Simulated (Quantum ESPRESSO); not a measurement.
# The (001) face of LiPb (slab Li3Pb2): surface electronic structure, part 6 of 7

Aim: the bands that angle-resolved photoemission would see on the (001) face of LiPb (slab Li3Pb2), and the vacuum level. Spin–orbit coupling is left out of the bands unless a step names it.

Quantum ESPRESSO 7.5; DFT, LDA, plane waves, ultrasoft GBRV pseudopotentials, scalar-relativistic.

So far, work function, upper face (eV): step 5 (planar potential and vacuum level) 3.04.

**8. Constant-energy maps: self-consistent run**

Analysers record intensity over the zone at fixed energy, so the same weights are taken on a square grid of wave vectors.

The input, scf.in:

```
&control
  calculation = 'scf'
  prefix = 'pes'
  outdir = './tmp'
  pseudo_dir = './pp'
  tprnfor = .true.
/
&system
  ibrav = 0
  nat = 5
  ntyp = 2
  ecutwfc = 40.0
  ecutrho = 200.0
  occupations = 'smearing'
  nbnd = 27
  smearing = 'fd'
  degauss = 0.00367
/
&electrons
  conv_thr = 3e-08
  mixing_beta = 0.3
  electron_maxstep = 120
  mixing_mode = 'local-TF'
/
ATOMIC_SPECIES
Li 6.9400 li_lda_v1.4.uspp.F.UPF
Pb 207.2000 pb_lda_v1.uspp.F.UPF
CELL_PARAMETERS angstrom
 3.541842850 0.000000000 0.000000000
 0.000000000 3.541842850 0.000000000
 0.000000000 0.000000000 23.083684530
ATOMIC_POSITIONS crystal
Li 0.500000000 0.500000000 0.630803620
Pb 1.000000000 1.000000000 0.570350260
Li 0.500000000 0.500000000 0.500000000
Pb 1.000000000 1.000000000 0.429649740
Li 0.500000000 0.500000000 0.369196380
K_POINTS automatic
10 10 1 0 0 0
```

Command:

```console
$ OMP_NUM_THREADS=1 mpirun -n 4 pw.x -nk 4 -in scf.in > scf.out
```

Log:

```text
[banner, memory and clock lines left out]
Program PWSCF v.7.5 starts

          URL

     Message from routine setup:
     using ibrav=0 with symmetry is DISCOURAGED, use correct ibrav instead

     G-vector sticks info

     bravais-lattice index     =            0
     lattice parameter (alat)  =       6.6931  a.u.
     unit-cell volume          =    1954.1608 (a.u.)^3
     number of atoms/cell      =            5
     number of atomic types    =            2
     number of electrons       =        37.00
     number of Kohn-Sham states=           27
     kinetic-energy cutoff     =      40.0000  Ry
     charge density cutoff     =     200.0000  Ry
     scf convergence threshold =      3.0E-08
     mixing beta               =       0.3000
     number of iterations used =            8  local-TF  mixing
     Exchange-correlation= SLA  PZ   NOGX NOGC
                           (   1   1   0   0   0   0   0)

     celldm(1)=   6.693113  celldm(2)=   0.000000  celldm(3)=   0.000000
     celldm(4)=   0.000000  celldm(5)=   0.000000  celldm(6)=   0.000000

     crystal axes: (cart. coord. in units of alat)
               a(1) = (   1.000000   0.000000   0.000000 )
               a(2) = (   0.000000   1.000000   0.000000 )
               a(3) = (   0.000000   0.000000   6.517422 )

     reciprocal axes: (cart. coord. in units 2 pi/alat)
               b(1) = (  1.000000  0.000000  0.000000 )
               b(2) = (  0.000000  1.000000  0.000000 )
               b(3) = (  0.000000  0.000000  0.153435 )

     PseudoPot. # 1 for Li read from file:
     ./pp/li_lda_v1.4.uspp.F.UPF
     Pseudo is Ultrasoft, Zval =  3.0
     Generated by new atomic code, or converted to UPF format
     Using radial grid of  751 points,  5 beta functions with:
                l(1) =   0
                l(2) =   0
                l(3) =   0
                l(4) =   1
                l(5) =   1
     Q(r) pseudized with 10 coefficients,  rinner =    1.150   1.150   1.150

     PseudoPot. # 2 for Pb read from file:
     ./pp/pb_lda_v1.uspp.F.UPF
     Pseudo is Ultrasoft + core correction, Zval = 14.0
     Generated by new atomic code, or converted to UPF format
     Using radial grid of  899 points,  6 beta functions with:
                l(1) =   0
                l(2) =   0
                l(3) =   1
                l(4) =   1
                l(5) =   2
                l(6) =   2
     Q(r) pseudized with  6 coefficients,  rinner =    1.000   1.000   1.000
                                                       1.000   1.000

     atomic species   valence    mass     pseudopotential
     Li                3.00     6.94000     Li( 1.00)
     Pb               14.00   207.20000     Pb( 1.00)

     16 Sym. Ops., with inversion, found

   Cartesian axes

     site n.     atom                  positions (alat units)
         1        Li     tau(   1) = (   0.5000000   0.5000000   4.1112134  )
         2        Pb     tau(   2) = (   1.0000000   1.0000000   3.7172133  )
         3        Li     tau(   3) = (   0.5000000   0.5000000   3.2587110  )
         4        Pb     tau(   4) = (   1.0000000   1.0000000   2.8002087  )
         5        Li     tau(   5) = (   0.5000000   0.5000000   2.4062086  )

     number of k points=    21  Fermi-Dirac smearing, width (Ry)=  0.0037
                       cart. coord. in units 2pi/alat
        k(    1) = (   0.0000000   0.0000000   0.0000000), wk =   0.0200000
        k(    2) = (   0.0000000   0.1000000   0.0000000), wk =   0.0800000
        k(    3) = (   0.0000000   0.2000000   0.0000000), wk =   0.0800000
        k(    4) = (   0.0000000   0.3000000   0.0000000), wk =   0.0800000
        k(    5) = (   0.0000000   0.4000000   0.0000000), wk =   0.0800000
        k(    6) = (   0.0000000  -0.5000000   0.0000000), wk =   0.0400000
        k(    7) = (   0.1000000   0.1000000   0.0000000), wk =   0.0800000
        k(    8) = (   0.1000000   0.2000000   0.0000000), wk =   0.1600000
        k(    9) = (   0.1000000   0.3000000   0.0000000), wk =   0.1600000
        k(   10) = (   0.1000000   0.4000000   0.0000000), wk =   0.1600000
        k(   11) = (   0.1000000  -0.5000000   0.0000000), wk =   0.0800000
        k(   12) = (   0.2000000   0.2000000   0.0000000), wk =   0.0800000
        k(   13) = (   0.2000000   0.3000000   0.0000000), wk =   0.1600000
        k(   14) = (   0.2000000   0.4000000   0.0000000), wk =   0.1600000
        k(   15) = (   0.2000000  -0.5000000   0.0000000), wk =   0.0800000
        k(   16) = (   0.3000000   0.3000000   0.0000000), wk =   0.0800000
        k(   17) = (   0.3000000   0.4000000   0.0000000), wk =   0.1600000
        k(   18) = (   0.3000000  -0.5000000   0.0000000), wk =   0.0800000
        k(   19) = (   0.4000000   0.4000000   0.0000000), wk =   0.0800000
        k(   20) = (   0.4000000  -0.5000000   0.0000000), wk =   0.0800000
        k(   21) = (  -0.5000000  -0.5000000   0.0000000), wk =   0.0200000

     Dense  grid:    93241 G-vectors     FFT dimensions: (  32,  32, 200)

     Smooth grid:    66863 G-vectors     FFT dimensions: (  27,  27, 180)

     Check: negative core charge=   -0.000006

     Initial potential from superposition of free atoms

     starting charge      35.6442, renormalised to      37.0000

     negative rho (up, down):  3.224E-02 0.000E+00
     Starting wfcs are   33 randomized atomic wfcs

     per-process dynamical memory:    83.5 Mb

     Self-consistent Calculation

     iteration #  1     ecut=    40.00 Ry     beta= 0.30
     Davidson diagonalization with overlap
     ethr =  1.00E-02,  avg # of iterations =  7.6

     negative rho (up, down):  4.010E-02 0.000E+00

     total energy              =    -371.22132882 Ry
     estimated scf accuracy    <       1.66915405 Ry

     iteration #  2     ecut=    40.00 Ry     beta= 0.30
     Davidson diagonalization with overlap
     ethr =  4.51E-03,  avg # of iterations =  1.0

     negative rho (up, down):  7.185E-02 0.000E+00

     total energy              =    -370.89953660 Ry
     estimated scf accuracy    <       0.96938829 Ry

     iteration #  3     ecut=    40.00 Ry     beta= 0.30
     Davidson diagonalization with overlap
     ethr =  2.62E-03,  avg # of iterations =  1.8

     negative rho (up, down):  7.470E-02 0.000E+00

     total energy              =    -371.01091266 Ry
     estimated scf accuracy    <       0.02405880 Ry

     iteration #  4     ecut=    40.00 Ry     beta= 0.30
     Davidson diagonalization with overlap
     ethr =  6.50E-05,  avg # of iterations =  9.7

     negative rho (up, down):  7.354E-02 0.000E+00

[...]
total energy              =    -371.00926289 Ry
     estimated scf accuracy    <       0.00008571 Ry

     iteration # 11     ecut=    40.00 Ry     beta= 0.30
     Davidson diagonalization with overlap
     ethr =  2.32E-07,  avg # of iterations =  6.5

     negative rho (up, down):  3.424E-02 0.000E+00

     total energy              =    -371.00927156 Ry
     estimated scf accuracy    <       0.00000739 Ry

     iteration # 12     ecut=    40.00 Ry     beta= 0.30
     Davidson diagonalization with overlap
     c_bands:  1 eigenvalues not converged
     ethr =  2.00E-08,  avg # of iterations = 13.1

     negative rho (up, down):  3.405E-02 0.000E+00

     total energy              =    -371.00928493 Ry
     estimated scf accuracy    <       0.00000549 Ry

     iteration # 13     ecut=    40.00 Ry     beta= 0.30
     Davidson diagonalization with overlap
     ethr =  1.48E-08,  avg # of iterations =  1.5

     negative rho (up, down):  3.414E-02 0.000E+00

     total energy              =    -371.00928497 Ry
     estimated scf accuracy    <       0.00000681 Ry

     iteration # 14     ecut=    40.00 Ry     beta= 0.30
     Davidson diagonalization with overlap
     ethr =  1.48E-08,  avg # of iterations =  3.2

     negative rho (up, down):  3.403E-02 0.000E+00

     total energy              =    -371.00928594 Ry
     estimated scf accuracy    <       0.00000015 Ry

     iteration # 15     ecut=    40.00 Ry     beta= 0.30
     Davidson diagonalization with overlap
     c_bands:  1 eigenvalues not converged
     ethr =  4.07E-10,  avg # of iterations = 16.1

     negative rho (up, down):  3.408E-02 0.000E+00

     total energy              =    -371.00928650 Ry
     estimated scf accuracy    <       0.00000032 Ry

     iteration # 16     ecut=    40.00 Ry     beta= 0.30
     Davidson diagonalization with overlap
     ethr =  4.07E-10,  avg # of iterations =  2.1

     negative rho (up, down):  3.408E-02 0.000E+00

     total energy              =    -371.00928666 Ry
     estimated scf accuracy    <       0.00000003 Ry

     iteration # 17     ecut=    40.00 Ry     beta= 0.30
     Davidson diagonalization with overlap
     ethr =  8.86E-11,  avg # of iterations =  5.2

     negative rho (up, down):  3.409E-02 0.000E+00

     total energy              =    -371.00928665 Ry
     estimated scf accuracy    <       0.00000004 Ry

     iteration # 18     ecut=    40.00 Ry     beta= 0.30
     Davidson diagonalization with overlap
     ethr =  8.86E-11,  avg # of iterations =  5.1

     negative rho (up, down):  3.409E-02 0.000E+00

     End of self-consistent calculation

          k = 0.0000 0.0000 0.0000 (  8359 PWs)   bands (ev):

   -45.5201 -45.5201 -44.8528 -16.1410 -16.1278 -16.1250 -15.9643 -15.9643
   -15.9098 -15.9055 -15.9010 -15.8769 -15.8769  -9.8971  -8.7963  -2.5323
    -0.3611   1.5346   2.7274   2.7274   2.7775   3.5032   3.9820   3.9820
     4.3543   4.7630   6.3537

          k = 0.0000 0.1000 0.0000 (  8359 PWs)   bands (ev):

   -45.5200 -45.5200 -44.8526 -16.1320 -16.1137 -16.1095 -15.9738 -15.9633
   -15.9178 -15.9087 -15.8960 -15.8846 -15.8761  -9.8011  -8.6978  -2.4455
    -0.2597   1.6322   1.7241   2.7036   2.8697   3.0056   3.6217   4.1229
     4.4759   4.8785   6.4633

          k = 0.0000 0.2000 0.0000 (  8355 PWs)   bands (ev):

   -45.5197 -45.5197 -44.8523 -16.1268 -16.0744 -16.0589 -15.9985 -15.9605
   -15.9386 -15.9286 -15.9047 -15.8740 -15.8656  -9.5215  -8.4088  -2.2020
    -0.0197   0.0208   0.9747   1.9540   3.2341   3.2860   3.9745   4.5339
     4.8009   5.2083   5.8190

          k = 0.0000 0.3000 0.0000 (  8368 PWs)   bands (ev):

   -45.5193 -45.5193 -44.8519 -16.1220 -16.0420 -16.0288 -15.9900 -15.9643
   -15.9569 -15.9531 -15.9293 -15.8715 -15.8171  -9.0977  -7.9637  -1.8685
    -1.6270  -0.7853   0.5737   2.4155   3.6277   3.9380   4.5100   4.7784
     5.0754   5.1751   5.8001

          k = 0.0000 0.4000 0.0000 (  8346 PWs)   bands (ev):

   -45.5190 -45.5190 -44.8515 -16.1182 -16.0531 -16.0231 -15.9848 -15.9727
   -15.9541 -15.9491 -15.9348 -15.8694 -15.7705  -8.6499  -7.4801  -2.8492
    -2.0455  -1.5188   1.1548   2.7941   3.5045   4.2349   4.7165   5.1682
     5.4057   5.9133   6.4234

          k = 0.0000-0.5000 0.0000 (  8318 PWs)   bands (ev):

   -45.5189 -45.5188 -44.8514 -16.1167 -16.0623 -16.0172 -15.9926 -15.9802
[...]
5.6842   6.4340   6.4723

          k = 0.1000 0.1000 0.0000 (  8371 PWs)   bands (ev):

[...]
4.5931   4.9925   6.5728

          k = 0.1000 0.2000 0.0000 (  8352 PWs)   bands (ev):

[...]
4.9178   5.3189   5.7598

          k = 0.1000 0.3000 0.0000 (  8354 PWs)   bands (ev):

[...]
4.8114   5.2783   5.8948

          k = 0.1000 0.4000 0.0000 (  8342 PWs)   bands (ev):

[...]
5.3566   5.5226   6.5516

          k = 0.1000-0.5000 0.0000 (  8308 PWs)   bands (ev):

[...]
5.1893   5.8044   6.4413

          k = 0.2000 0.2000 0.0000 (  8347 PWs)   bands (ev):

[...]
5.2531   5.3770   5.6458

          k = 0.2000 0.3000 0.0000 (  8333 PWs)   bands (ev):

[...]
5.0378   5.6190   6.0818

          k = 0.2000 0.4000 0.0000 (  8341 PWs)   bands (ev):

[...]
5.4984   5.5444   5.9565

          k = 0.2000-0.5000 0.0000 (  8354 PWs)   bands (ev):

[...]
5.0678   5.6283   5.7902

          k = 0.3000 0.3000 0.0000 (  8332 PWs)   bands (ev):

[...]
5.2699   5.6511   6.0138

          k = 0.3000 0.4000 0.0000 (  8342 PWs)   bands (ev):

[...]
4.6668   5.0935   6.0088

          k = 0.3000-0.5000 0.0000 (  8354 PWs)   bands (ev):

[...]
4.9284   5.1375   5.6592

          k = 0.4000 0.4000 0.0000 (  8360 PWs)   bands (ev):

[...]
-15.9427 -15.9427 -15.8045 -15.7966 -15.7547  -7.2700  -6.0978  -1.8951
    -1.6852  -0.6933  -0.6393   0.1721   2.8410   3.4342   3.7358   4.0406
     4.1573   5.3435   5.5884

          k = 0.4000-0.5000 0.0000 (  8386 PWs)   bands (ev):

   -45.5178 -45.5178 -44.8502 -16.0861 -16.0752 -16.0572 -16.0470 -16.0089
   -15.9503 -15.9420 -15.7848 -15.7813 -15.7444  -7.0173  -5.8415  -2.3280
    -1.6353  -1.2070  -0.4406   0.5050   3.1543   3.2955   3.4809   3.6448
     4.1303   4.9453   5.8926

          k =-0.5000-0.5000 0.0000 (  8436 PWs)   bands (ev):

   -45.5177 -45.5177 -44.8501 -16.0958 -16.0851 -16.0567 -16.0567 -16.0035
   -15.9496 -15.9496 -15.7654 -15.7589 -15.7410  -6.7511  -5.5784  -2.1890
    -2.1890  -0.9904  -0.9904   0.9285   2.8844   3.0151   3.5321   3.5321
     4.3060   5.3544   5.3544

     the Fermi energy is     0.7471 ev

!    total energy              =    -371.00928666 Ry
     estimated scf accuracy    <          9.4E-10 Ry
     smearing contrib. (-TS)   =      -0.00089960 Ry
     internal energy E=F+TS    =    -371.00838706 Ry

     The total energy is F=E-TS. E is the sum of the following terms:
     one-electron contribution =   -1514.43253353 Ry
     hartree contribution      =     764.42156537 Ry
     xc contribution           =    -135.95587286 Ry
     ewald contribution        =     514.95845396 Ry

     convergence has been achieved in  18 iterations

     negative rho (up, down):  3.409E-02 0.000E+00

     Forces acting on atoms (cartesian axes, Ry/au):

     atom    1 type  1   force =     0.00000000    0.00000000    0.00116873
     atom    2 type  2   force =     0.00000000    0.00000000    0.00347427
     atom    3 type  1   force =     0.00000000    0.00000000    0.00000000
     atom    4 type  2   force =     0.00000000    0.00000000   -0.00347427
     atom    5 type  1   force =     0.00000000    0.00000000   -0.00116873

     Total force =     0.005184     Total SCF correction =     0.000090

     XML data file, charge density, pseudopotentials, collected wavefunctions

                                        0.00s GPU  (     776 calls)
```

It took 22 s on 4 MPI ranks of AMD EPYC 9R45, shared host.

This step gave:

| Item | Value |
| --- | --- |
| Fermi energy | 0.7471 eV |

[end of part 6 of 7]

[Logs are printed without paths, hosts, clocks, repeated set-up lines and the standing remarks that a program may print on its own settings, such as how far it seeks lower states.]

[Hosts, paths, dates, database ids (printed as entryN), source tags and the programs' standing remarks are cut or masked in the printed files.]

[Maps of the electrostatic potential energy from the unnamed code leave out the sawtooth potential of an applied field or a dipole correction, so their vacuum need not be flat; work functions include it.]
